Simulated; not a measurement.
# The vacancy V_La in La2O3 (P-3m1) at charge −1

One charge state (−1) of a vacancy in La2O3 (P-3m1), run in a cell of 90 host atoms with 1 La taken out.

Main program and level: unnamed code; plane-wave PAW DFT, PBEsol; relaxation and single points of a defect supercell at fixed charge in a uniform background.

### 1. Set-up

The cell holds 89 atoms: 35 La and 54 O. Its edges and angles: a = 11.719 Å, b = 11.719 Å, c = 12.082 Å, α = 90.0°, β = 90.0°, γ = 120.0°. It derives from La2O3 (space group P-3m1). Nearest the centre at fractional (0.556, 0.444, 0.377): O73 at 2.35 Å, O34 at 2.35 Å, O43 at 2.35 Å, O42 at 2.42 Å, O79 at 2.70 Å, O89 at 2.70 Å, O49 at 2.70 Å, O47 at 3.62 Å. The cell carries charge −1.

Structure file:

```xyz
89
Lattice="11.7186 0.0000 0.0000 -5.8593 10.1486 0.0000 0.0000 0.0000 12.0821" Properties=species:S:1:pos:R:3 pbc="T T T"
La    1.9531    1.1276    4.5587
La    0.0000    2.2552    1.4823
O     1.9531    1.1276    2.1385
O     0.0000    2.2552    3.9025
O     0.0000    0.0000    0.0000
La    1.9531    1.1276   10.5997
La    0.0000    2.2552    7.5234
O     1.9531    1.1276    8.1795
O     0.0000    2.2552    9.9435
O     0.0000    0.0000    6.0410
La    0.0000    4.5105    4.5587
La   -1.9531    5.6381    1.4823
O     0.0000    4.5105    2.1385
O    -1.9531    5.6381    3.9025
O    -1.9531    3.3829    0.0000
La    0.0000    4.5105   10.5997
La   -1.9531    5.6381    7.5234
O     0.0000    4.5105    8.1795
O    -1.9531    5.6381    9.9435
O    -1.9531    3.3829    6.0410
La   -1.9531    7.8934    4.5587
La   -3.9062    9.0210    1.4823
O    -1.9531    7.8934    2.1385
O    -3.9062    9.0210    3.9025
O    -3.9062    6.7657    0.0000
La   -1.9531    7.8934   10.5997
La   -3.9062    9.0210    7.5234
O    -1.9531    7.8934    8.1795
O    -3.9062    9.0210    9.9435
O    -3.9062    6.7657    6.0410
La    5.8593    1.1276    4.5587
La    3.9062    2.2552    1.4823
O     5.8593    1.1276    2.1385
O     3.9062    2.2552    3.9025
O     3.9062    0.0000    0.0000
La    5.8593    1.1276   10.5997
La    3.9062    2.2552    7.5234
O     5.8593    1.1276    8.1795
O     3.9062    2.2552    9.9435
O     3.9062    0.0000    6.0410
La    1.9531    5.6381    1.4823
O     3.9062    4.5105    2.1385
O     1.9531    5.6381    3.9025
O     1.9531    3.3829    0.0000
La    3.9062    4.5105   10.5997
La    1.9531    5.6381    7.5234
O     3.9062    4.5105    8.1795
O     1.9531    5.6381    9.9435
O     1.9531    3.3829    6.0410
La    1.9531    7.8934    4.5587
La    0.0000    9.0210    1.4823
O     1.9531    7.8934    2.1385
O     0.0000    9.0210    3.9025
O     0.0000    6.7657    0.0000
La    1.9531    7.8934   10.5997
La    0.0000    9.0210    7.5234
O     1.9531    7.8934    8.1795
O     0.0000    9.0210    9.9435
O     0.0000    6.7657    6.0410
La    9.7655    1.1276    4.5587
La    7.8124    2.2552    1.4823
O     9.7655    1.1276    2.1385
O     7.8124    2.2552    3.9025
O     7.8124    0.0000    0.0000
La    9.7655    1.1276   10.5997
La    7.8124    2.2552    7.5234
O     9.7655    1.1276    8.1795
O     7.8124    2.2552    9.9435
O     7.8124    0.0000    6.0410
La    7.8124    4.5105    4.5587
La    5.8593    5.6381    1.4823
O     7.8124    4.5105    2.1385
O     5.8593    5.6381    3.9025
O     5.8593    3.3829    0.0000
La    7.8124    4.5105   10.5997
La    5.8593    5.6381    7.5234
O     7.8124    4.5105    8.1795
O     5.8593    5.6381    9.9435
O     5.8593    3.3829    6.0410
La    5.8593    7.8934    4.5587
La    3.9062    9.0210    1.4823
O     5.8593    7.8934    2.1385
O     3.9062    9.0210    3.9025
O     3.9062    6.7657    0.0000
La    5.8593    7.8934   10.5997
La    3.9062    9.0210    7.5234
O     5.8593    7.8934    8.1795
O     3.9062    9.0210    9.9435
O     3.9062    6.7657    6.0410
```

Screening for the image-charge correction: ε∞ = (4.91, 4.91, 4.84), ε0 = (26.30, 26.30, 27.07), computed on the host (DFPT, PBEsol).

The cell's shortest repeat is 11.7 Å.

### 2. Relaxation, PBEsol

Each atom starts 0.05 Å or so off its site in a random direction: a symmetric start keeps its symmetry, and would miss off-centre moves and Jahn–Teller distortions. Forces are taken at one point at (¼, ¼, ¼). The cell holds 1 electron more than the neutral one, with a uniform background that keeps it neutral on the whole.

The input, qm1.relax/input.yaml:

```yaml
crystal:
  lattice:
    - [3.90620401, -3.0e-08, 0.0]
    - [-1.95310198, 3.38287192, 0.0]
    - [0.0, 0.0, 6.04102513]
  atoms:
    - { symbol: La, position: [0.66666667, 0.33333333, 0.75461999] }
    - { symbol: La, position: [0.33333333, 0.66666667, 0.24538001] }
    - { symbol: O, position: [0.66666667, 0.33333333, 0.35399673] }
    - { symbol: O, position: [0.33333333, 0.66666667, 0.64600327] }
    - { symbol: O, position: [0.0, 0.0, 0.0] }
  supercell: [3, 3, 2]
  defects: [{ vacancy: 40 }]
total_charge: -1
basis:
  ecutwfc: 420
  xc_grid: 2
hamiltonian:
  xc: pbesol
  pseudopotentials: { kind: paw, paw: { folder: soft_1 }, xc_functional: pbe }
kpoints:
  mp_grid: { grid: [1, 1, 1], shift: [0.25, 0.25, 0.25] }
scf:
  occupations: { method: fixed }
  max_iter: 80
output:
  forces: true
  charged_corrections: { epsilon: [4.91, 4.91, 4.84], static_epsilon: [26.3, 26.3, 27.07] }
relax:
  f_tol: 0.02
  max_steps: 80
  random_displacement: { amplitude: 0.05, seed: 3941 }
checkpoint:
  write: "../qm1.relax.run"
  compress: false
  write_wavefunctions: true
  write_every: 100000
```

Run with:

```console
$ dft run input.yaml --threads 32 --pin off --max-ram 56524MiB --backend cuda --events-out ev --progress --plain --runs-dir out --max-vram 78GiB
```

Numbers of over 12 decimals in the logs are rounded to 6 here.

The program printed:

```text
Engine: dft, aarch64-unknown-linux-gnu
[...]
Pseudopotential: La, paw, valence charge 11, recommended cutoff 420 eV (normal), soft_1/La.paw
Pseudopotential: O, paw, valence charge 6, recommended cutoff 420 eV (normal), soft_1/O.paw
Functional definition: PBEsol
[...]
Crystal: 89 atoms, lattice volume = 1436.890 Å³
Basis set: ecut = 420 eV, 28079 PW (Γ), exchange–correlation on 160×160×162 points (8 copies of the dense FFT grid, shifted against one another)
Bands: 444, of which v1, the nominal top of the filled ones, is band 355 counted from 1 (354 counted from 0)
[...]
k-points: 1
[...]
Functional: x = pbesol(κ = 0.804, μ = 0.123457), c = pbesol(β = 0.046)
SCF iter   1: F=—  HF=-246104.503749 eV  |F-HF|=—  |Δ(HF+E_count)|=         —  Δρ=8.63e-2  dr2=1.29e2  ethr=3.10e-3  ⟨swp⟩=5.0  Hψ=1616  notcnv=0  defer=85
[...]
SCF iter   2: F=—  HF=-246091.929947 eV  |F-HF|=—  |Δ(HF+E_count)|=    1.26e1  Δρ=5.35e-2  dr2=4.52e1  ethr=3.10e-3  ⟨swp⟩=5.0  Hψ=950  notcnv=0  defer=85
[...]
SCF 1 converged in 31 iterations: F = -246085.759167 eV  dr2 = 6.64e-6
[...]
relax step   1: F+E_penalty+E_count = -246085.75916665 eV  Δ(F+E_penalty+E_count) = +0.000e0 eV  max|allowed force component| = 1.747e0 eV/Å  Δτ_max = 0.0000 Å  (31 SCF iters, dr2 threshold 1.00e-5 eV [...]
[...]
SCF 3 converged in 20 iterations: F = -246088.370064 eV  dr2 = 1.74e-5
relax step   3: F+E_penalty+E_count = -246088.37006392 eV  Δ(F+E_penalty+E_count) = -5.041e-1 eV  max|allowed force component| = 2.995e-1 eV/Å  Δτ_max = 0.2000 Å  (20 SCF iters, dr2 threshold 2.18e-5  [...]
[...]
Error: did not converge after 80 iterations: dr2 = 1.15e-4 (threshold 1.02e-5), under the density mixer `msr1`, which `scf.mixing.algorithm: auto` chose by the deck's other keys (type `scf.mixing.algo [...]
[...]
```

The job ended after 7.7 s (1 × NVIDIA GB200 with 32 threads of Arm Neoverse V2, shared host; peak memory 1.6 GiB).

The run stopped without converging, so none of its numbers is a property of the system.

The program's message: “Error: did not converge after 80 iterations: dr2 = 1.15e-4 (threshold 1.02e-5), under the density mixer `msr1`, which `scf.mixing.algorithm: auto` chose by the deck's other keys (type `scf.mixing.algo …”

### 3. Relaxation

Each atom starts 0.05 Å or so off its site in a random direction: a symmetric start keeps its symmetry, and would miss off-centre moves and Jahn–Teller distortions. Forces are taken at one point at (¼, ¼, ¼). The cell holds 1 electron more than the neutral one, with a uniform background that keeps it neutral on the whole.

Run again with a Fermi–Dirac width of 0.01 eV in place of fixed occupations.

qm1.relax_smeared/input.yaml, as its differences from qm1.relax/input.yaml of step 2:

```diff
@@ -23,3 +23,3 @@
 scf:
-  occupations: { method: fixed }
+  occupations: { method: fermi_dirac, width: 0.01 }
   max_iter: 80
@@ -33,3 +33,3 @@
 checkpoint:
-  write: "../qm1.relax.run"
+  write: "../qm1.relax_smeared.run"
   compress: false
```

The program printed:

```text
[...]
Crystal: 89 atoms, lattice volume = 1436.890 Å³
Basis set: ecut = 420 eV, 28079 PW (Γ), exchange–correlation on 160×160×162 points (8 copies of the dense FFT grid, shifted against one another)
Bands: 444, of which v1, the nominal top of the filled ones, is band 355 counted from 1 (354 counted from 0)
[...]
k-points: 1
[...]
relax step   1: F+E_penalty+E_count = -246085.77385859 eV  Δ(F+E_penalty+E_count) = +0.000e0 eV  max|allowed force component| = 1.754e0 eV/Å  Δτ_max = 0.0000 Å  (20 SCF iters, dr2 threshold 1.00e-5 eV [...]
[...]
SCF iter   2: F=—  HF=-246088.956286 eV  |F-HF|=—  |Δ(HF+E_count)|=   4.92e-1  Δρ=2.37e-2  dr2=1.10e1  ethr=1.53e-3  ⟨swp⟩=4.0  Hψ=1153  notcnv=0  defer=82
[...]
SCF iter  16: F=-246087.878710 eV  HF=-246087.878727 eV  |F-HF|=1.75e-5  |Δ(HF+E_count)|=   3.84e-6  Δρ=4.71e-5  dr2=6.70e-5  ethr=1.41e-8  ⟨swp⟩=2.0  Hψ=1131  notcnv=0
[...]
relax step   2: F+E_penalty+E_count = -246087.87870993 eV  Δ(F+E_penalty+E_count) = -2.105e0 eV  max|allowed force component| = 5.957e-1 eV/Å  Δτ_max = 0.1967 Å  (16 SCF iters, dr2 threshold 1.00e-4 e [...]
[...]
SCF 8 converged in 11 iterations: F = -246088.613378 eV  dr2 = 7.28e-7
[...]
SCF 9 converged in 6 iterations: F = -246088.613379 eV  dr2 = 4.37e-8
[...]
SCF converged after 6 iterations
[...]
```

Elapsed: 12 s, on 1 × NVIDIA GB200 with 32 threads; peak memory 1.7 GiB; 33 s of CPU time.

Step by step:

| step | energy less that of the first step (eV) | largest force component (eV/Å) |
| --- | --- | --- |
| 1 | 0.0000 | 1.7539 |
| 2 | -2.1049 | 0.5957 |
| 3 | -2.5991 | 0.3362 |
| 4 | -2.7442 | 0.1952 |
| 5 | -2.8089 | 0.1262 |
| 6 | -2.8285 | 0.1196 |
| 7 | -2.8364 | 0.0626 |
| 8 | -2.8395 | 0.0142 |
| 9 | -2.8395 | 0.0144 |

The atoms that moved most (Å, from the sites as typed, ahead of the random displacement, the mean shift of all atoms taken out):

| atom | dx | dy | dz | length |
| --- | --- | --- | --- | --- |
| O42 | -0.006 | 0.007 | -0.889 | 0.889 |
| O89 | 0.003 | 0.257 | 0.161 | 0.303 |
| O49 | -0.222 | -0.129 | 0.156 | 0.300 |
| O79 | 0.212 | -0.128 | 0.158 | 0.294 |
| O74 | 0.210 | -0.124 | -0.089 | 0.260 |
| O44 | -0.208 | -0.126 | -0.084 | 0.257 |
| O84 | 0.009 | 0.237 | -0.086 | 0.253 |
| O73 | 0.111 | 0.069 | -0.064 | 0.146 |

The largest force component ends at 0.0144 eV/Å, within the tolerance of 0.02 eV/Å. The energy fell by 2.84 eV, counted from the randomly displaced start.

The atoms nearest to the centre after the run:

| atom | distance (Å) |
| --- | --- |
| O34 | 2.479 |
| O73 | 2.492 |
| O43 | 2.492 |
| O79 | 2.989 |
| O49 | 2.999 |
| O89 | 3.000 |
| O42 | 3.313 |
| O47 | 3.599 |

### 4. Single point on the relaxed structure

The relaxed structure is kept and the sampling changed to a 2×2×2 shifted mesh. This run also reports how far each state near the gap is spread.

The sampling is now a 2×2×2 shifted mesh.

The input, qm1.point/input.yaml:

```yaml
crystal:
  checkpoint: "../qm1.relax_smeared.run"
  host: checkpoint
total_charge: -1
basis:
  ecutwfc: 420
  xc_grid: 2
hamiltonian:
  xc: pbesol
  pseudopotentials: { kind: paw, paw: { folder: soft_1 }, xc_functional: pbe }
kpoints:
  mp_grid: { grid: [2, 2, 2], shift: [0.5, 0.5, 0.5] }
scf:
  occupations: { method: fermi_dirac, width: 0.01 }
  max_iter: 80
output:
  forces: true
  eigenvalues: true
  charged_corrections:
    epsilon: [4.91, 4.91, 4.84]
    static_epsilon: [26.3, 26.3, 27.07]
    defect_position: [0.555556, 0.444444, 0.37731]
  eigenstates: { localisation: true }
  populations: true
  band_densities: [{ bands: [v1, v1] }, { bands: [c1, c1] }]
  write_density: true
  write_potential: true
  volumetric_format: npy
  elf: true
checkpoint:
  read: "../qm1.relax_smeared.run"
  write: "../qm1.point.run"
  compress: false
  write_wavefunctions: false
  write_every: 100000
```

The program printed:

```text
crystal.checkpoint: the structure is that of <dir>, a `relax` run, at its step 9: its result, under pbesol at a charge of -1 e; 89 atoms read, 0 with a starting moment; crystal.structure_sha256 for th [...]
[...]
Crystal: 89 atoms, lattice volume = 1436.890 Å³
Basis set: ecut = 420 eV, 28079 PW (Γ), exchange–correlation on 160×160×162 points (8 copies of the dense FFT grid, shifted against one another)
Bands: 444, of which v1, the nominal top of the filled ones, is band 355 counted from 1 (354 counted from 0)
[...]
SCF iter   2: F=—  HF=-246088.635417 eV  |F-HF|=—  |Δ(HF+E_count)|=   3.38e-3  Δρ=8.74e-4  dr2=1.64e-2  ethr=7.00e-6  ⟨swp⟩=4.0  Hψ=2170  notcnv=0  defer=137
[...]
SCF iter   6: F=—  HF=-246088.634819 eV  |F-HF|=—  |Δ(HF+E_count)|=   8.50e-4  Δρ=1.51e-4  dr2=5.63e-4  ethr=1.26e-7  ⟨swp⟩=1.0  Hψ=1448  notcnv=0  defer=153
[...]
SCF iter  16: F=—  HF=-246088.636323 eV  |F-HF|=—  |Δ(HF+E_count)|=   3.58e-8  Δρ=3.13e-6  dr2=2.50e-7  ethr=7.26e-11  ⟨swp⟩=1.0  Hψ=1448  notcnv=0  defer=153
[...]
SCF 1 converged in 18 iterations: F = -246088.636323 eV  dr2 = 7.82e-8
[...]
SCF converged after 18 iterations
[...]
--- Löwdin populations: 89 sites ---
[...]
spilling = 0.002155 (of n_electrons = 710.000000)
--- Band densities, each state counted as filled ---
[...]
```

Elapsed: 6.5 s, on 1 × NVIDIA GB200 with 32 threads; peak memory 3.3 GiB; 52 s of CPU time.

In the SCF lines HF is the Harris–Foulkes energy and dr2 the Hartree energy of the density residual, in eV; the loop may stop once dr2 is under the threshold and the program's other checks hold. Hψ counts applications of the Hamiltonian.

Under PBEsol at a 2×2×2 shifted mesh the largest force component on this structure is 0.04 eV/Å.

From eigenstates.tsv, first k-point; energies on the run's zero. The participation number counts the atoms that a state is spread over, of 89; bands count from 0.

| spin | band | energy (eV) | occupation | participation | largest share on | share |
| --- | --- | --- | --- | --- | --- | --- |
| both | 350 | 9.314 | 2.00 | 44.4 | O89 | 0.04 |
| both | 351 | 9.335 | 2.00 | 45.4 | O79 | 0.04 |
| both | 352 | 9.357 | 2.00 | 44.8 | O59 | 0.06 |
| both | 353 | 9.411 | 1.58 | 20.0 | O79 | 0.16 |
| both | 354 | 9.414 | 1.51 | 21.8 | O89 | 0.15 |
| both | 355 | 9.438 | 0.41 | 34.6 | O49 | 0.08 |
| both | 356 | 13.348 | 0.00 | 72.2 | La32 | 0.03 |
| both | 357 | 13.390 | 0.00 | 63.2 | La71 | 0.04 |
| both | 358 | 13.427 | 0.00 | 69.7 | La12 | 0.03 |
| both | 359 | 13.495 | 0.00 | 57.1 | La12 | 0.04 |
| both | 360 | 13.512 | 0.00 | 66.2 | La22 | 0.03 |

From the caveats of place-levels on the PBEsol run of this state at a 2×2×2 shifted mesh, each cut to its opening words:

- charge −1: it parts from the run at its places by a charge that spreads by about 4.3 Å along one vector (2.1 Å or more is wide), by its potential at epsilon [4.91, 4.91, [...]
- charge −1: its displacements don't fall off away from the defect: farther atoms stand 0.026 Å off the host's places

### 5. Summary of results

- charge: −1
- total moment: none, the run has no spin polarisation
- energy over the lowest state of this charge, uncorrected: 0.05 eV
- energy gained in the first finished relaxation of this state as set up: 2.84 eV, from the randomly displaced start
- largest displacement from the ideal sites: 0.89 Å
- atoms nearest to the centre: O 2.48, O 2.49, O 2.49, O 2.99, O 3.00, O 3.00 Å
- correction by place-levels, image charge and alignment (PBEsol): 0.47 eV
- states at the filling edge: filled in part

At charge −1 the cell relaxes by 2.84 eV from its start (a figure that depends in part on that start) in its first finished relaxation; after the last one (PBEsol) atoms stand up to 0.89 Å from the ideal sites. place-levels (PBEsol) holds charge −1 at 2 μB (lowest) and 0 μB (0.06 eV over the lowest), and puts (0/−1) at 0.09 eV and (−1/−2) at 0.18 eV above the valence top, with a gap of 3.77 eV. Another run of this charge, with another spin or start, lies 0.05 eV lower under PBEsol at a 2×2×2 shifted mesh, a margin that sampling or further relaxation can turn. The energy fell by 2.840 eV from the randomly displaced start; against the sites as typed, O42 ends farthest off, by 0.89 Å, once the mean shift is taken out. Under PBEsol at a 2×2×2 shifted mesh, some levels at the filling edge are filled in part, under a smearing of 0.01 eV. Fixed occupations did not converge here, and a width of 0.01 eV did. Limits: PBEsol makes the gap too small and tends to spread out bound carriers; spin–orbit coupling, which can matter with heavy atoms, is left out.

[Logs are printed without paths, hosts, clocks, repeated set-up lines and the standing remarks that a program may print on its own settings, such as how far it seeks lower states.]

[Hosts, paths, dates, database ids (printed as entryN), source tags and the programs' standing remarks are cut or masked in the printed files.]

[A defect's name tells the site on which it was built; relaxed atoms can leave that site.]

[For some hosts the program warned that the k-mesh of the response run may be too coarse for force constants and the static dielectric constant; such warnings are not shown here.]
